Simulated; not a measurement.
A series of runs on InGa2N3 (Cmc2_1).

```
In Ga N
1.0
     5.00434   -2.88652    0.00000
     5.00434    2.88652    0.00000
     0.00000    0.00000    5.39030
In Ga N
2 4 6
Cartesian
  5.0043 1.0088 5.3348
  5.0043 -1.0088 2.6396
  1.7062 0.9432 5.3503
  8.3025 0.9432 5.3503
  8.3025 -0.9432 2.6551
  1.7062 -0.9432 2.6551
  1.8041 0.8857 1.9345
  8.2046 0.8857 1.9345
  8.2046 -0.8857 4.6296
  1.8041 -0.8857 4.6296
  5.0043 1.1116 2.1313
  5.0043 -1.1116 4.8264
```

The cell and positions are those that the Materials Project relaxed with its own functionals (PBE, PBE+U or r2SCAN), kept fixed.

Gaps on one mesh (3×3×2 mesh, 649 empty bands, screening to 150 eV, PAW set soft_1 files) as the start is changed. Program: an electronic-structure code.

```tsv
run	exact-exchange fraction	start gap (eV)	G0W0 gap (eV)
PBE	0	0.892	1.530
PBE with 20 % screened exact exchange	0.2	1.764	2.115
PBE with 35 % screened exact exchange	0.35	2.483	2.486
PBE with 40 % screened exact exchange	0.4	2.733	2.601
PBE with 60 % screened exact exchange	0.6	3.778	3.033
```

Question: Fit the last column against the exact-exchange fraction by a straight line and predict the withheld run, PBE with 5 % screened exact exchange (exact-exchange fraction = 0.05). How good is the prediction?

Least squares: the means are x = 0.31 and y = 2.353 eV; Σ(x − x̄)(y − ȳ) = 0.5063 and Σ(x − x̄)² = 0.202, so the slope is 2.506.

G0W0: 1.576 +2.5064 x eV, with an r.m.s. residual of 0.038 eV. It predicts 1.702 eV; the run gave 1.685 eV, a miss of −0.017 eV, 1 % of the range of the series. The prediction is good.

The start's gap rises by 4.80 eV per unit and the G0W0 gap by 2.51 eV, 52 % of it: G0W0 removes part of the dependence on its start, not all.

Limits: not at the basis limit; no spin-orbit coupling; coarse k mesh.

Measured cost of this study's runs, whether or not they are used above (G0W0, InGa2N3, 12 atoms, k-mesh 3×3×2, cutoff 420 eV, 649 empty bands, screening cutoff 150 eV, contour deformation), all on 1 × NVIDIA H100 80GB HBM3 (shared by up to 6 runs) with 2 threads of AMD EPYC 7R13 (Zen 3), shared host:

| level | runs | wall time |
| --- | --- | --- |
| PBE | 1 | 37 s |
| PBE-type hybrid | 5 | 1.8 to 3.2 min each |

[Paths, hosts, dates, memory and timing lines, banners, echoed tables and standing remarks are left out of the program output.]

[Logs are printed without paths, hosts, clocks, repeated set-up lines and the standing remarks that a program may print on its own settings, such as how far it seeks lower states.]

[Runs of the session that timed out or met a known fault of the program may be left out.]

[Cells called generated may have been cut or substituted from an entry of the Crystallography Open Database or the Materials Project.]

[Hosts, paths, dates, database ids (printed as entryN), source tags and the programs' standing remarks are cut or masked in the printed files.]
